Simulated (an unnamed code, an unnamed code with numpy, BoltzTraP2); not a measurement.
# BP: band edges, effective masses and transport, part 2 of 3

Wanted: the gap, valleys, effective masses and constant-relaxation-time transport of BP.

unnamed code; DFT LDA, scalar-relativistic, plane waves, PAW.

So far, gap on the ground-state mesh (eV): step 2 (a first look on a coarse mesh) 0.908; step 3 (relaxing cell and atoms, k-mesh 12×12×6, smearing width 0.02 eV) 0.785. The relaxed cell has a = 3.158, c = 5.241 Å (conventional setting).

### 5. Band mesh and path

A mesh of 24×24×12 points at fixed density shows where the extrema lie and feeds the interpolation.

input.yaml reads:

```yaml
crystal:
  lattice:
    - [3.1582631242, 0.0, 0.0]
    - [-1.5791315621, 2.7351360974, 0.0]
    - [0.0, 0.0, 5.2412266013]
  atoms:
    - { symbol: B, position: [0.6666666667, 0.3333333333, 0.5004740495] }
    - { symbol: B, position: [0.3333333333, 0.6666666667, 0.0004740495] }
    - { symbol: P, position: [0.6666666667, 0.3333333333, 0.8745259505] }
    - { symbol: P, position: [0.3333333333, 0.6666666667, 0.3745259505] }
kpoints:
  mp_grid: { grid: [12, 12, 6] }
  band_path:
    path:
      - [[0.0, 0.0, 0.0], [0.5, 0.0, 0.0], [0.33333333, 0.33333333, 0.0], [0.0, 0.0, 0.0], [0.0, 0.0, 0.5], [0.5, 0.0, 0.5], [0.33333333, 0.33333333, 0.5], [0.0, 0.0, 0.5]]
      - [[0.5, 0.0, 0.5], [0.5, 0.0, 0.0]]
      - [[0.33333333, 0.33333333, 0.5], [0.33333333, 0.33333333, 0.0]]
    npoints: 8
hamiltonian:
  xc: lda
scf:
  occupations: { method: gaussian, width: 0.01 }
  n_extra_bands: 10
output:
  eigenvalues: true
  boltztrap: { nscf_kmesh: [24, 24, 12] }
checkpoint:
  read: start.run
  write: ck
  compress: false
  write_wavefunctions: false
  write_every: 100000
```

Command:

```console
$ dft run input.yaml --threads 2 --pin off --max-ram 5120MiB --backend cpu --events-out ev --progress --plain --runs-dir out
```

Numbers of over 12 decimals in the logs are rounded to 6 here.

Log:

```text
[...]
Crystal: 4 atoms, lattice volume = 45.275 Å³
Basis set: ecut = 420 eV, 881 PW (Γ)
Bands: 18, of which v1, the nominal top of the filled ones, is band 8 counted from 1 (7 counted from 0)
Symmetry: 12 space group operations
[...]
k-points: 76 of 864 (time reversal used)
[...]
SCF iter   7: F=-1753.236973 eV  HF=-1753.236973 eV  |F-HF|=9.09e-13  |Δ(HF+E_count)|=  2.27e-13  Δρ=1.70e-8  dr2=1.16e-13  ethr=1.00e-12  ⟨swp⟩=2.0  Hψ=4887  notcnv=0
SCF 1 converged in 7 iterations: F = -1753.236973 eV  dr2 = 1.16e-13
[...]
NSCF: frozen V_eff on 75 k-points
[...]
SCF converged after 7 iterations
Free energy (F): -1753.236973 eV
[...]
Internal energy: -1753.236973 eV  (E = F + TS)
E sigma→0 (E₀):  -1753.236973 eV
Fermi energy:    10.201030 eV
[...]
--- Band table (eV; the first three rows and the last of 76) ---
  k-point 0: bands = [... 4 lower, 7.6481, 9.3441, 9.8085, 9.8085, 12.5379, 12.5379, 13.0070, 13.1596, ... 6 higher]
  k-point 1: bands = [... 4 lower, 7.7478, 8.3866, 9.5708, 9.5708, 12.7592, 12.7592, 13.2180, 13.3893, ... 6 higher]
  k-point 2: bands = [... 4 lower, 8.0387, 8.0387, 9.0478, 9.0478, 13.2844, 13.2844, 13.3786, 13.6721, ... 6 higher]
  k-point 75: bands = [... 4 lower, 3.1047, 3.1047, 6.8895, 6.8895, 12.9768, 12.9768, 14.5477, 14.5477, ... 6 higher]
```

It took 11 s on 2 threads of Intel Xeon Platinum 8259CL at 2.50GHz (Skylake/Cascade Lake), shared host; peak memory 0.43 GiB; 22 s of CPU time.

The electronic bands at the labelled points (eV, zero at the Fermi level of the run; v1 is the highest filled band, c1 the lowest empty one):

```tsv
point	v4	v3	v2	v1	c1	c2	c3	c4
Γ	-2.55	-0.86	-0.39	-0.39	2.34	2.34	2.81	2.96
halfway	-3.97	-3.95	-2.33	-1.67	1.47	3.59	3.99	4.96
M	-6.97	-4.85	-4.79	-2.50	0.68	3.27	4.04	4.32
halfway	-7.00	-6.16	-4.88	-3.98	1.41	3.17	5.64	6.43
K	-7.78	-5.56	-5.56	-5.35	0.39	7.01	7.01	7.21
halfway	-5.32	-4.25	-2.70	-2.56	2.63	3.36	4.19	4.92
Γ	-2.55	-0.86	-0.39	-0.39	2.34	2.34	2.81	2.96
halfway	-2.33	-2.33	-0.88	-0.88	2.79	2.79	3.09	3.39
A	-1.71	-1.71	-1.71	-1.71	3.38	3.38	3.76	3.76
halfway	-4.55	-4.55	-3.06	-3.06	2.19	2.19	4.90	4.90
L	-3.92	-3.92	-3.79	-3.79	1.73	1.73	2.24	2.24
halfway	-5.71	-5.71	-3.49	-3.49	2.44	2.44	3.97	3.97
H	-7.10	-7.10	-3.31	-3.31	2.78	2.78	4.35	4.35
halfway	-4.49	-4.49	-4.12	-4.12	3.40	3.40	4.62	4.62
A	-1.71	-1.71	-1.71	-1.71	3.38	3.38	3.76	3.76
jump to L	-3.92	-3.92	-3.79	-3.79	1.73	1.73	2.24	2.24
halfway	-5.64	-4.61	-3.86	-3.01	0.96	2.16	3.17	4.84
M	-6.97	-4.85	-4.79	-2.50	0.68	3.27	4.04	4.32
jump to H	-7.10	-7.10	-3.31	-3.31	2.78	2.78	4.35	4.35
halfway	-7.87	-6.01	-4.39	-4.39	1.63	4.39	4.39	6.85
K	-7.78	-5.56	-5.56	-5.35	0.39	7.01	7.01	7.21
```

The electronic bands as a text plot (rows in eV, shown from -8.4 to 3.8 only):

```
    3.5 |+ ++++++         ++++   +++                ++++++ + ++
    3.0 |++      + +       + +++++  +   +   +  +++++      + ++
    2.5 |+                + +++++    +   ++++++          + +
    2.0 | ++      +     ++            ++   +              +   +
    1.5 |   +      +                    +++              +
    1.0 |    +++ +     +                                  ++   +
    0.5 |       +   +++                                     +   +
    0.0 |
   -0.5 |*                   ****
   -1.1 |***                **** *
   -1.6 | ***               *     *                     *
   -2.1 |    **            **   *****                  *
   -2.6 |* **  ***        *  ****    *                *    **
   -3.1 |**  *             * *      * *        *     *    *
   -3.6 |  *  *   *     **  *    *     ** ***** **    *  **  *
   -4.1 | * **     *   *  ***        *  ****      ****   * *  *
   -4.6 |     *****    *              **            *    ****  *
   -5.1 |  * *  ** **** ***       *         *     **      *
   -5.6 |         *  *     *       ***               ****      **
   -6.1 |     *    ** ****            *      *   *         *  *
   -6.6 |   *             *                   * *   *       **
   -7.1 |      *****  ****             *       *             *
   -7.6 |    ** ******                            **        * * *
   -8.1 |             *                 *                  *   *
         Γ      M    K        Γ   A       L    H       A|L M|H  K
```

The path shows an indirect gap of 0.79 eV (valence top at Γ, conduction bottom at K). The least direct gap is 2.73 eV.

### 6. Curvature at the band edges

The curvature is taken from levels at small steps around each extremum, in 13 directions and at two step lengths.

input.yaml, the sections that differ from step 5:

```yaml
kpoints:
  mp_grid: { grid: [12, 12, 6] }
output:
  eigenvalues: true
  eigenstates:
    kpoints:
      - [0.333333333, 0.333333333, 0.0]
      - [0.337354559, 0.331322721, 0.0]
      - [0.333333333, 0.336815817, 0.0]
      - [0.333333333, 0.333333333, 0.006673337]
      - [0.336176769, 0.334374103, 0.0]
      - [0.336176769, 0.329449128, 0.0]
      - [0.336176769, 0.331911615, 0.004718762]
      - [0.336176769, 0.331911615, -0.004718762]
      [... 151 more points cut here ...]
# crystal, hamiltonian, scf, checkpoint: as in step 5
```

Log:

```text
[...]
Crystal: 4 atoms, lattice volume = 45.275 Å³
Basis set: ecut = 420 eV, 881 PW (Γ)
Bands: 18, of which v1, the nominal top of the filled ones, is band 8 counted from 1 (7 counted from 0)
Symmetry: 12 space group operations
[...]
k-points: 76 of 864 (time reversal used)
[...]
SCF iter   7: F=-1753.236973 eV  HF=-1753.236973 eV  |F-HF|=9.09e-13  |Δ(HF+E_count)|=  2.27e-13  Δρ=1.70e-8  dr2=1.16e-13  ethr=1.00e-12  ⟨swp⟩=2.0  Hψ=4887  notcnv=0
SCF 1 converged in 7 iterations: F = -1753.236973 eV  dr2 = 1.16e-13
[...]
SCF converged after 7 iterations
Free energy (F): -1753.236973 eV
[...]
Internal energy: -1753.236973 eV  (E = F + TS)
E sigma→0 (E₀):  -1753.236973 eV
Fermi energy:    10.201030 eV
[...]
--- Band table (eV; the first three rows and the last of 76) ---
  k-point 0: bands = [... 4 lower, 7.6481, 9.3441, 9.8085, 9.8085, 12.5379, 12.5379, 13.0070, 13.1596, ... 6 higher]
  k-point 1: bands = [... 4 lower, 7.7478, 8.3866, 9.5708, 9.5708, 12.7592, 12.7592, 13.2180, 13.3893, ... 6 higher]
  k-point 2: bands = [... 4 lower, 8.0387, 8.0387, 9.0478, 9.0478, 13.2844, 13.2844, 13.3786, 13.6721, ... 6 higher]
  k-point 75: bands = [... 4 lower, 3.1047, 3.1047, 6.8895, 6.8895, 12.9768, 12.9768, 14.5477, 14.5477, ... 6 higher]
```

Elapsed: 5.8 s, on 2 threads; peak memory 0.41 GiB; 11 s of CPU time.

This step gave:

```yaml
gap: 0.7851 eV
least_direct_gap_at_the_extrema: 2.729 eV
```

Principal masses from central differences at 0.008 and 0.03 1/Å; none where several bands meet, where no mass tensor could be fitted or where the gap at the point is too small for a parabola. Band extrema:

```tsv
band	point	k1	k2	k3	valleys in the zone	degeneracy	E - E_VBM (eV)	direct gap there (eV)	m1 (m_e)	m2 (m_e)	m3 (m_e)	DOS mass of one valley (m_e)	conductivity mass (m_e)	non-parabolicity (1/eV)
conduction	K	0.3333	0.3333	0	2	1	0.7851	5.743	0.244	0.419	0.419	0.35	0.338	-
conduction	M	0	-0.5	0	3	1	1.076	3.187	0.125	1.22	1.26	0.577	0.312	-
valence	Γ	0	0	0	1	2	0	2.729	-	-	-	-	-	-
```

Cartesian directions of the cell. Directional masses, by row:

```tsv
band	point	branch from the edge	offset from the edge (eV)	m along 100 (m_e)	m along 010 (m_e)	m along 001 (m_e)	m along 110 (m_e)	m along 101 (m_e)	m along 011 (m_e)	m along 111 (m_e)
conduction	K	1	0	0.419	0.419	0.244	0.419	0.309	0.309	0.338
conduction	M	1	0	0.125	1.26	1.22	0.227	0.227	1.24	0.312
valence	Γ	1	0	0.588	0.588	0.579	0.588	0.584	0.584	0.585
valence	Γ	2	0	0.214	0.214	0.579	0.214	0.312	0.312	0.271
```

Band alignment, in eV, zero at the valence-band maximum:

```tsv
	energy (eV)
conduction K	0.79
conduction M	1.08
valence Γ	0.00
valence Γ	0.00
```

The refined gap is 0.785 eV, within a few meV of the value on the ground-state mesh.

### 7. Boltzmann transport at constant relaxation time

The bands are interpolated by star functions and summed on a fine mesh. With rigid bands and one relaxation time τ, the Seebeck coefficient is free of τ and the conductivities scale with it.

This step: DFT LDA, scalar-relativistic, plane waves, PAW (unnamed code with numpy post-processing).

This step gave:

```yaml
hole_density_of_states_mass_at_300_k: 0.749 m_e, all valleys
electron_density_of_states_mass_at_300_k: 0.542 m_e, all valleys; rough where light
gap_used: 0.7851 eV
```

Rigid bands, constant relaxation time; rows that the mesh does not resolve are left out; y agrees with x. Transport, by row, the first 40 of 48 rows:

```tsv
T (K)	doping (cm^-3, + holes)	mu - E_VBM (eV)	S x (uV/K)	S z (uV/K)	sigma/tau x (1/(Ω m s))	sigma/tau z (1/(Ω m s))	kappa_e/tau x (W/(m K s))	kappa_e/tau z (W/(m K s))	S² sigma/tau x (W/(m K² s))	S² sigma/tau z (W/(m K² s))	R_H, B along z (cm³/C)	Lorenz number (1e-8 V²/K²)	conductivity mass (m_e)	minority/majority carriers	mean S with tau ~ 1/DOS (uV/K)
300	-1.00e21	1.234	-46.1	-28.4	8.49e19	7.31e19	6.08e14	5.28e14	1.81e11	5.88e10	-0.00353	2.39	0.348	3.00e-23	-16.6
300	-3.00e20	1.059	-61.4	-41.1	2.06e19	3.22e19	1.72e14	2.34e14	7.76e10	5.45e10	-0.0188	2.63	0.346	8.90e-20	1.6
300	-1.00e20	0.9186	-81.4	-78.3	6.34e18	1.12e19	4.40e13	7.49e13	4.20e10	6.90e10	-0.0621	2.27	0.353	6.00e-17	-56.5
300	-3.00e19	0.8378	-147.5	-149.2	1.90e18	3.36e18	1.21e13	2.07e13	4.13e10	7.49e10	-0.208	2.09	0.354	4.60e-15	-110.3
300	-1.00e19	0.7935	-225.9	-230.4	6.46e17	1.12e18	3.89e12	6.61e12	3.29e10	5.95e10	-0.625	1.99	0.351	7.60e-14	-181.6
300	-3.00e18	0.7565	-323	-328.7	1.96e17	3.36e17	1.15e12	1.94e12	2.05e10	3.63e10	-2.08	1.94	0.348	1.10e-12	-275.6
300	-1.00e18	0.7264	-415.6	-421.7	6.57e16	1.12e17	3.82e11	6.44e11	1.13e10	1.99e10	-6.25	1.93	0.347	1.00e-11	-367.3
300	-1.00e17	0.6661	-613.1	-619.4	6.58e15	1.12e16	3.81e10	6.43e10	2.47e9	4.30e9	-62.5	1.92	0.347	1.00e-9	-564.4
300	1.00e17	0.1316	652.3	648.4	6.94e15	4.78e15	3.80e10	2.59e10	2.95e9	2.01e9	78.2	1.82	0.453	1.10e-9	608.6
300	1.00e18	0.0715	454.2	450.3	6.94e16	4.78e16	3.81e11	2.60e11	1.43e10	9.70e9	7.82	1.83	0.453	1.00e-11	410.7
300	3.00e18	0.042	360.3	356.5	2.08e17	1.44e17	1.15e12	7.85e11	2.71e10	1.82e10	2.61	1.84	0.453	1.10e-12	317.3
300	1.00e19	0.0068	259.3	255.8	6.97e17	4.77e17	3.92e12	2.67e12	4.69e10	3.12e10	0.782	1.87	0.452	8.40e-14	217.7
300	3.00e19	-0.0329	172.4	169.8	2.10e18	1.42e18	1.24e13	8.37e12	6.24e10	4.10e10	0.262	1.96	0.451	6.00e-15	134.3
300	1.00e20	-0.1006	94.3	92.9	6.91e18	4.61e18	4.50e13	2.99e13	6.14e10	3.98e10	0.0802	2.17	0.459	1.30e-16	63.8
300	3.00e20	-0.2152	49.1	47.9	1.99e19	1.30e19	1.40e14	9.13e13	4.81e10	2.99e10	0.0268	2.34	0.48	5.20e-19	29.6
300	1.00e21	-0.4608	22.5	30.2	5.92e19	4.02e19	4.31e14	3.08e14	3.01e10	3.67e10	0.00743	2.46	0.533	1.20e-23	4.8
600	-1.00e21	1.223	-87.4	-55.2	8.43e19	7.14e19	1.20e15	1.01e15	6.44e11	2.18e11	-0.00347	2.37	0.352	2.40e-12	-24.8
600	-3.00e20	1.036	-125.9	-84.8	2.16e19	2.99e19	3.74e14	4.14e14	3.43e11	2.15e11	-0.0168	2.65	0.346	3.00e-10	-28.2
600	-1.00e20	0.9003	-162.3	-140.8	6.59e18	1.09e19	1.09e14	1.37e14	1.73e11	2.17e11	-0.0588	2.45	0.351	1.20e-8	-97.3
600	-3.00e19	0.8018	-241.6	-228.8	1.94e18	3.32e18	2.92e13	3.91e13	1.13e11	1.74e11	-0.202	2.26	0.352	2.80e-7	-181.4
600	-1.00e19	0.7339	-328.6	-318.4	6.47e17	1.11e18	9.41e12	1.28e13	6.98e10	1.13e11	-0.609	2.19	0.352	3.10e-6	-267.8
600	-3.00e18	0.6677	-429.5	-420.3	1.94e17	3.33e17	2.80e12	3.81e12	3.58e10	5.89e10	-2.03	2.17	0.351	3.70e-5	-368.2
600	-1.00e18	0.6098	-522.7	-514.2	6.48e16	1.11e17	9.69e11	1.29e12	1.77e10	2.94e10	-6.1	2.24	0.351	3.40e-4	-461.6
600	-1.00e17	0.4919	-660.1	-686.6	6.92e15	1.16e16	5.09e11	4.10e11	3.02e9	5.49e9	-52.6	9.34	-	0.033	-629
600	1.00e17	0.3148	685.4	608.5	7.32e15	5.15e15	4.70e11	6.87e11	3.44e9	1.91e9	70.7	13.7	-	0.033	595.8
600	1.00e18	0.197	541.5	538	6.88e16	4.62e16	7.97e11	5.79e11	2.02e10	1.34e10	7.93	1.97	0.46	3.50e-4	493.6
600	3.00e18	0.1394	447.7	445	2.06e17	1.38e17	2.29e12	1.55e12	4.13e10	2.74e10	2.65	1.85	0.461	3.80e-5	400.3
600	1.00e19	0.0744	345.2	342.7	6.87e17	4.60e17	7.63e12	5.14e12	8.18e10	5.41e10	0.794	1.85	0.461	3.20e-6	298.4
600	3.00e19	0.0096	253.8	251.6	2.06e18	1.37e18	2.33e13	1.56e13	1.32e11	8.69e10	0.265	1.89	0.462	3.10e-7	208.4
600	1.00e20	-0.0794	161.2	159.7	6.77e18	4.49e18	8.08e13	5.43e13	1.76e11	1.15e11	0.0801	2	0.469	1.60e-8	120
600	3.00e20	-0.205	92.9	93.4	1.96e19	1.29e19	2.54e14	1.73e14	1.70e11	1.12e11	0.0265	2.18	0.486	4.80e-10	60
600	1.00e21	-0.4527	46.2	61.4	5.85e19	4.15e19	8.34e14	6.40e14	1.25e11	1.56e11	0.00743	2.43	0.533	1.20e-12	17.8
900	-1.00e21	1.203	-123.9	-81.9	8.39e19	6.87e19	1.80e15	1.43e15	1.29e12	4.62e11	-0.00336	2.36	0.357	1.60e-8	-35.2
900	-3.00e20	1.004	-180.9	-126.7	2.26e19	2.74e19	5.72e14	5.45e14	7.39e11	4.40e11	-0.015	2.59	0.349	6.70e-7	-61.4
900	-1.00e20	0.8627	-239.1	-193.3	7.01e18	1.01e19	1.90e14	1.89e14	4.01e11	3.78e11	-0.0519	2.61	0.35	1.30e-5	-133.4
900	-3.00e19	0.7437	-325.2	-285.9	2.05e18	3.13e18	5.58e13	5.64e13	2.17e11	2.55e11	-0.181	2.58	0.351	1.90e-4	-226.4
900	-1.00e19	0.6506	-411.9	-376.1	6.82e17	1.05e18	2.03e13	1.99e13	1.16e11	1.49e11	-0.546	2.78	0.35	0.0019	-316
900	-3.00e18	0.556	-486.8	-466.4	2.12e17	3.25e17	1.26e13	1.02e13	5.03e10	7.08e10	-1.68	5.24	0.345	0.021	-403.5
900	-1.00e18	0.4806	-426.4	-483.7	9.11e16	1.31e17	1.87e13	1.35e13	1.66e10	3.07e10	-2.86	18	-	0.15	-407.7
900	-1.00e17	0.4147	-75.9	-301.3	6.11e16	7.10e16	2.58e13	2.19e13	3.52e8	6.44e9	0.426	42.3	-	0.8	-198.4
```

Mean of the diagonal. The Seebeck coefficient by p-type doping:

```tsv
p-type doping (cm^-3)	300 K (μV/K)	600 K (μV/K)	900 K (μV/K)
1.0e17	651	660	-30.8
1.0e18	453	540	354
3.0e18	359	447	459
1.0e19	258	344	394
3.0e19	172	253	305
1.0e20	93.8	161	208
3.0e20	48.7	93.1	132
1.0e21	25.1	51.3	76.3
```

Table of density of states by energy, zero at the valence-band maximum; read off at these points:

```tsv
energy (eV)	density of states (states/eV/cell)
-1.5	0.706
-1.4	0.594
-1.3	0.521
-1.2	0.446
-1.1	0.425
-1.0	0.384
-0.9	0.339
-0.8	0.304
-0.7	0.275
-0.6	0.240
-0.5	0.21
-0.4	0.144
-0.3	0.111
-0.2	0.093
-0.1	0.064
0.0	0.007
0.1	0
0.2	0
0.3	0
0.4	0
0.5	0
0.6	0
0.7	0
0.8	0.013
0.9	0.045
1.0	0.059
1.1	0.14
1.2	0.238
1.3	0.308
1.4	0.413
1.5	0.538
1.6	0.665
1.7	0.761
1.8	0.778
1.9	0.783
2.0	0.85
2.1	1.05
2.2	1.20
```

The hot, lightly doped rows show conduction by both carriers. Its onset is set by the gap, which a semilocal level does not get right.

Settings: bands on 24×24×12 points, 2651 star functions (5 a point), sums on 135×135×70; no shift of the gap.

The thermal density-of-states mass of electrons, 0.54 mₑ, agrees with 0.56 mₑ from the curvature and the valley count.

(Continued in part 3 of 3.)

[Launcher and loader lines and one remark on files are left out of these logs.]

[Logs are printed without paths, hosts, clocks, repeated set-up lines and the standing remarks that a program may print on its own settings, such as how far it seeks lower states.]

[Hosts, paths, dates, database ids (printed as entryN), source tags and the programs' standing remarks are cut or masked in the printed files.]
